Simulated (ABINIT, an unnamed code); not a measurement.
# MgO (P6_3/mmc): G0W0 on several meshes in ABINIT, part 2 of 2

Wanted: mesh dependence and cost of G0W0 for MgO (P6_3/mmc).

ABINIT 10.8.3; LDA and many-body steps on it, plane waves. Known limits of the many-body steps: not at the basis limit; coarse k mesh.

So far. Step 4 (3×3×4): The gap on the mesh goes from 3.37 eV to 5.53 eV, a correction of +2.16 eV. Step 5 (Empty states on the mesh, 3×3×2 mesh, 49 bands): On this mesh the gap is 3.366 eV.

## Step 7: 3×3×2

This step: G0W0 on LDA, plane waves, norm-conserving pseudopotentials.

File run.abi:

```
acell 3*1.0 Angstrom
rprim 
  3.486377862706 0.000000000024 0.000000000000
  -1.743188931373 3.019291796283 0.000000000000
  0.000000000000 0.000000000000 4.178041220000
ntypat 2
znucl 12 8
natom 4
typat 1 1 2 2
xred 
  0.666666666667 0.333333333333 0.750000000000
  0.333333333333 0.666666666667 0.250000000000
  0.666666666667 0.333333333333 0.250000000000
  0.333333333333 0.666666666667 0.750000000000
pp_dirpath "pseudos"
pseudos "Mg.upf, O.upf"
ecut 38
ngkpt 3 3 2
nshiftk 1
shiftk 0 0 0
kptopt 1
chksymbreak 0
istwfk *1
occopt 1
irdwfk 1
optdriver 4
nband 45
gwcalctyp 0
ecutsigx 38
symsigma 1
nkptgw 1
kptgw 
  0.0000000000 0.0000000000 0.0000000000
bdgw 
  14 18
ecuteps 4.2
irdscr 1
ppmodel 1
indata_prefix "in"
outdata_prefix "out"
tmpdata_prefix "tmp"
```

Started as:

```console
> OMP_NUM_THREADS=1 mpirun -n 4 abinit run.abi > log
```

Numbers of over 12 decimals in the logs are rounded to 6 here.

What it wrote:

```text
.Version 10.8.3 of ABINIT. v10.8.2 released Aug 2026.

 Symmetries : space group P6_3/m m c (#194); Bravais hP (primitive hexag.)
[... echo of the input left out ...]
== DATASET  1 ==================================================================
-   mpi_nproc: 4, omp_nthreads: 1 (-1 if OMP is not activated)

--- !DatasetInfo
iteration_state: {dtset: 1, }
dimensions: {natom: 4, nkpt: 6, mband: 45, nsppol: 1, nspinor: 1, nspden: 1, mpw: 3328, }
cutoff_energies: {ecut:  38.0, pawecutdg:  -1.0, }
electrons: {nelect:   3.20000000E+01, charge:   0.00000000E+00, occopt:   1.00000000E+00, tsmear:   1.00000000E-02, }

 SIGMA: Calculation of the GW corrections

 Based on a program developped by R.W. Godby, V. Olevano, G. Onida, and L. Reining.
 Incorporated in ABINIT by V. Olevano, G.-M. Rignanese, and M. Torrent.
.Using double precision arithmetic ; gwpc =  8

[... cell and pseudopotentials left out ...]
--------------------------------------------------------------------------------

 ==== K-mesh for the wavefunctions ====
 Number of points in the irreducible wedge :     6
[... list of points left out ...]
 Together with 24 symmetry operations and time-reversal symmetry
 yields    18 points in the full Brillouin Zone.

 ==== Q-mesh for screening function ====
 Number of points in the irreducible wedge :     6
[... list of points left out ...]
 Together with 24 symmetry operations and time-reversal symmetry
 yields    18 points in the full Brillouin Zone.

 vcoul_init : cutoff-mode = AUXILIARY_FUNCTION
 q-points for optical limit:   1
     1)      0.000010    0.000020    0.000030
 setmesh: FFT mesh size selected  =    36x   36x   48
          total number of points  =        62208

 Number of electrons calculated from density =   32.0000; Expected =   32.0000
[...]
number of q-points in IBZ                           6
 number of symmetry operations                      24
 number of k-points in BZ                           18
 number of q-points in BZ                           18
 number of frequencies for dSigma/dE                 9
 frequency step for dSigma/dE [eV]                0.25
 number of omega for Sigma on real axis              0
 max omega for Sigma on real axis  [eV]           0.00
 zcut for avoiding poles [eV]                     0.10

 EPSILON^-1 parameters (SCR file):
 dimension of the eps^-1 matrix on file            109
 dimension of the eps^-1 matrix used               109
 number of plane-waves for wavefunctions          3327
 number of bands                                    45
 number of q-points in IBZ                           6
 number of frequencies                               2
 number of real frequencies                          1
 number of imag frequencies                          1

 matrix elements of self-energy operator (all in [eV])

 Perturbative Calculation

--- !SelfEnergy_ee
iteration_state: {dtset: 1, }
kpoint     : [   0.000,    0.000,    0.000, ]
spin       : 1
KS_gap     :    3.366
QP_gap     :    5.571
Delta_QP_KS:    2.205
data: !SigmaeeData |
     Band     E0 <VxcDFT>   SigX SigC(E0)      Z dSigC/dE  Sig(E)    E-E0       E
       14   2.123 -18.920 -24.507   4.525   0.799  -0.252 -19.768  -0.847   1.275
       15   2.123 -18.920 -24.507   4.525   0.799  -0.252 -19.768  -0.847   1.275
       16   2.920 -19.929 -25.444   4.577   0.801  -0.248 -20.681  -0.752   2.168
       17   6.286 -11.372  -6.759  -2.915   0.856  -0.169  -9.919   1.453   7.739
       18  12.186 -10.862  -5.001  -3.496   0.861  -0.161  -8.825   2.037  14.223

== END DATASET(S) ==============================================================
================================================================================

 -outvars: echo values of variables after computation  --------
           etotal      0.0000000000E+00
            nband          45
             nkpt           6
          spgroup         194
 [... the other variables as echoed above ...]

 Calculation completed.
```

This step gave:

```
G0W0 gap on the points computed              : 5.571 eV
starting gap on the mesh                     : 3.366 eV
k of the valence top                         : 0, 0, 0
k of the conduction bottom                   : 0, 0, 0
Z at the valence top                         : 0.801
Z at the conduction bottom                   : 0.856
least direct G0W0 gap on the computed points : 5.571 eV
```

Against G0W0 in ABINIT (3×3×4 mesh, 45 bands, screening to 114.3 eV, Godby-Needs plasmon pole), the gap moves by +0.042 eV.

## Step 8: Empty states on the mesh, 6×6×4 mesh, 49 bands

This step: DFT, LDA, plane waves, norm-conserving pseudopotentials.

Edit run.abi of step 7 so:

```diff
@@ -17,3 +17,3 @@
 ecut 38
-ngkpt 3 3 2
+ngkpt 6 6 4
 nshiftk 1
@@ -22,18 +22,10 @@
 chksymbreak 0
+iscf -2
+irdden 1
 istwfk *1
-occopt 1
-irdwfk 1
-optdriver 4
-nband 45
-gwcalctyp 0
-ecutsigx 38
-symsigma 1
-nkptgw 1
-kptgw 
-  0.0000000000 0.0000000000 0.0000000000
-bdgw 
-  14 18
-ecuteps 4.2
-irdscr 1
-ppmodel 1
+nband 49
+nbdbuf 4
+tolwfr 1e-09
+nstep 60
+prtvol 0
 indata_prefix "in"
```

What it wrote:

```text
.Version 10.8.3 of ABINIT. v10.8.2 released Aug 2026.

 Symmetries : space group P6_3/m m c (#194); Bravais hP (primitive hexag.)
[... echo of the input left out ...]
== DATASET  1 ==================================================================
-   mpi_nproc: 4, omp_nthreads: 1 (-1 if OMP is not activated)

--- !DatasetInfo
iteration_state: {dtset: 1, }
dimensions: {natom: 4, nkpt: 21, mband: 49, nsppol: 1, nspinor: 1, nspden: 1, mpw: 3338, }
cutoff_energies: {ecut:  38.0, pawecutdg:  -1.0, }
[...]
1.02659    1.10891    1.12018    1.12018    1.32881    1.46208    1.46208    1.47682
   1.48008    1.48008    1.62583    1.64532    1.64532    1.67076    1.67076    1.67775
   1.71767
 prteigrs : prtvol=0 or 1, do not print more k-points.

== END DATASET(S) ==============================================================
================================================================================

 -outvars: echo values of variables after computation  --------
            nband          49
             nkpt          21
          spgroup         194
 [... the other variables as echoed above ...]

 Calculation completed.
```

Numbers from this step:

```yaml
gap: 3.366 eV
k_of_the_valence_top: 0, 0, 0
k_of_the_conduction_bottom: 0, 0, 0
least_direct_gap: 3.366 eV
k_points_computed: 21
lowest_point_of_the_top_converged_band_above_the_valence_top: 36.07 eV
```

On this mesh the gap is 3.366 eV.

## Step 9: Screening, 6×6×4 mesh, 45 bands, screening to 114.3 eV

This step: RPA screening on LDA, plane waves, norm-conserving pseudopotentials.

Edit run.abi of step 8 so:

```diff
@@ -22,10 +22,11 @@
 chksymbreak 0
-iscf -2
-irdden 1
 istwfk *1
-nband 49
-nbdbuf 4
-tolwfr 1e-09
-nstep 60
-prtvol 0
+occopt 1
+irdwfk 1
+optdriver 3
+nband 45
+ecuteps 4.2
+inclvkb 2
+awtr 1
+symchi 1
 indata_prefix "in"
```

What it wrote:

```text
.Version 10.8.3 of ABINIT. v10.8.2 released Aug 2026.

 Symmetries : space group P6_3/m m c (#194); Bravais hP (primitive hexag.)
[... echo of the input left out ...]
== DATASET  1 ==================================================================
-   mpi_nproc: 4, omp_nthreads: 1 (-1 if OMP is not activated)

--- !DatasetInfo
iteration_state: {dtset: 1, }
dimensions: {natom: 4, nkpt: 21, mband: 45, nsppol: 1, nspinor: 1, nspden: 1, mpw: 3338, }
cutoff_energies: {ecut:  38.0, pawecutdg:  -1.0, }
[...]
--------------------------------------------------------------------------------
[... chi0 elements left out ...]
 For q-point:  0.000010 0.000020 0.000030
  dielectric constant =   2.8860
  dielectric constant without local fields =   3.0885

  Average fulfillment of the sum rule on Im[epsilon] for q-point    1 :     26.81  [%]
[... wings left out ...]
  q-point number  2        q = ( 0.166667, 0.000000, 0.000000) [r.l.u.]
--------------------------------------------------------------------------------
[... chi0 elements left out ...]
  Average fulfillment of the sum rule on Im[epsilon] for q-point    2 :     42.53  [%]

 [... 19 further q-points ...]
```

Numbers from this step:

- ε∞ with local fields, on this mesh, along the program's q direction: 2.886
- the same without local fields: 3.088
- plasma frequency: 31.67 eV
- plane waves in the screening matrix: 109

## Step 10: 6×6×4

This step: G0W0 on LDA, plane waves, norm-conserving pseudopotentials.

Edit run.abi of step 9 so:

```diff
@@ -25,8 +25,15 @@
 irdwfk 1
-optdriver 3
+optdriver 4
 nband 45
+gwcalctyp 0
+ecutsigx 38
+symsigma 1
+nkptgw 1
+kptgw 
+  0.0000000000 0.0000000000 0.0000000000
+bdgw 
+  14 18
 ecuteps 4.2
-inclvkb 2
-awtr 1
-symchi 1
+irdscr 1
+ppmodel 1
 indata_prefix "in"
```

What it wrote:

```text
.Version 10.8.3 of ABINIT. v10.8.2 released Aug 2026.

 Symmetries : space group P6_3/m m c (#194); Bravais hP (primitive hexag.)
[... echo of the input left out ...]
== DATASET  1 ==================================================================
-   mpi_nproc: 4, omp_nthreads: 1 (-1 if OMP is not activated)

--- !DatasetInfo
iteration_state: {dtset: 1, }
dimensions: {natom: 4, nkpt: 21, mband: 45, nsppol: 1, nspinor: 1, nspden: 1, mpw: 3338, }
cutoff_energies: {ecut:  38.0, pawecutdg:  -1.0, }
[...]
16   2.920 -19.927 -25.589   4.534   0.801  -0.249 -20.830  -0.903   2.017
       17   6.286 -11.378  -7.021  -2.773   0.858  -0.165 -10.019   1.359   7.645
       18  12.186 -10.867  -5.074  -3.476   0.864  -0.158  -8.866   2.002  14.188

== END DATASET(S) ==============================================================
================================================================================

 -outvars: echo values of variables after computation  --------
           etotal      0.0000000000E+00
            nband          45
             nkpt          21
          spgroup         194
 [... the other variables as echoed above ...]

 Calculation completed.
```

Numbers from this step:

```yaml
g0w0_gap_on_the_points_computed: 5.628 eV
starting_gap_on_the_mesh: 3.366 eV
k_of_the_valence_top: 0, 0, 0
k_of_the_conduction_bottom: 0, 0, 0
least_direct_g0w0_gap_on_the_computed_points: 5.628 eV
```

Against G0W0 in ABINIT (3×3×4 mesh, 45 bands, screening to 114.3 eV, Godby-Needs plasmon pole), the gap moves by +0.099 eV.

## Step 11: Side by side

```tsv
run	mesh	bands	screening cutoff (eV)	DFT gap (eV)	gap on the mesh (eV)	direct (eV)	ε∞ used
3×3×4	3×3×4	45	114.3	3.366	5.529	5.529	2.98
3×3×2	3×3×2	45	114.3	3.366	5.571	5.571	3.08
6×6×4	6×6×4	45	114.3	3.366	5.628	5.628	2.89
```

## Step 12: What came out

```yaml
3x3x4: 5.529 eV
3x3x2: 5.571 eV
6x6x4: 5.628 eV
known_limits: not at the basis limit; coarse k mesh
```

In words: 3×3×2: +0.042 eV against 3×3×4. 6×6×4: +0.099 eV against 3×3×4. Bands and cutoff are finite, so the gap is not at the basis limit. The miss can reach some tenths of an eV and take either sign; the mesh is an error of its own. In the G0W0 runs levels were corrected at 1 k point alone, so a gap called «on the mesh» is the least over those, and an edge elsewhere would be missed. The 3×3×4 mesh is coarse for this cell, which bears on the long-range parts of exchange and screening.

[Paths, hosts, dates, memory and timing lines, banners, echoed tables and standing remarks are left out of the program output.]

[Logs are printed without paths, hosts, clocks, repeated set-up lines and the standing remarks that a program may print on its own settings, such as how far it seeks lower states.]

[Runs of the session that timed out or met a known fault of the program may be left out.]

[Hosts, paths, dates, database ids (printed as entryN), source tags and the programs' standing remarks are cut or masked in the printed files.]

[G0W0 gaps are taken among the corrected bands and points alone; a level outside them can change the order at an edge.]

[Where the unnamed code stands beside ABINIT at settings called matched, ABINIT's density can come from a denser mesh and the files from another edition; pairs whose starting gaps differed by over 0.03 eV were left out, so agreement reads better than it is.]
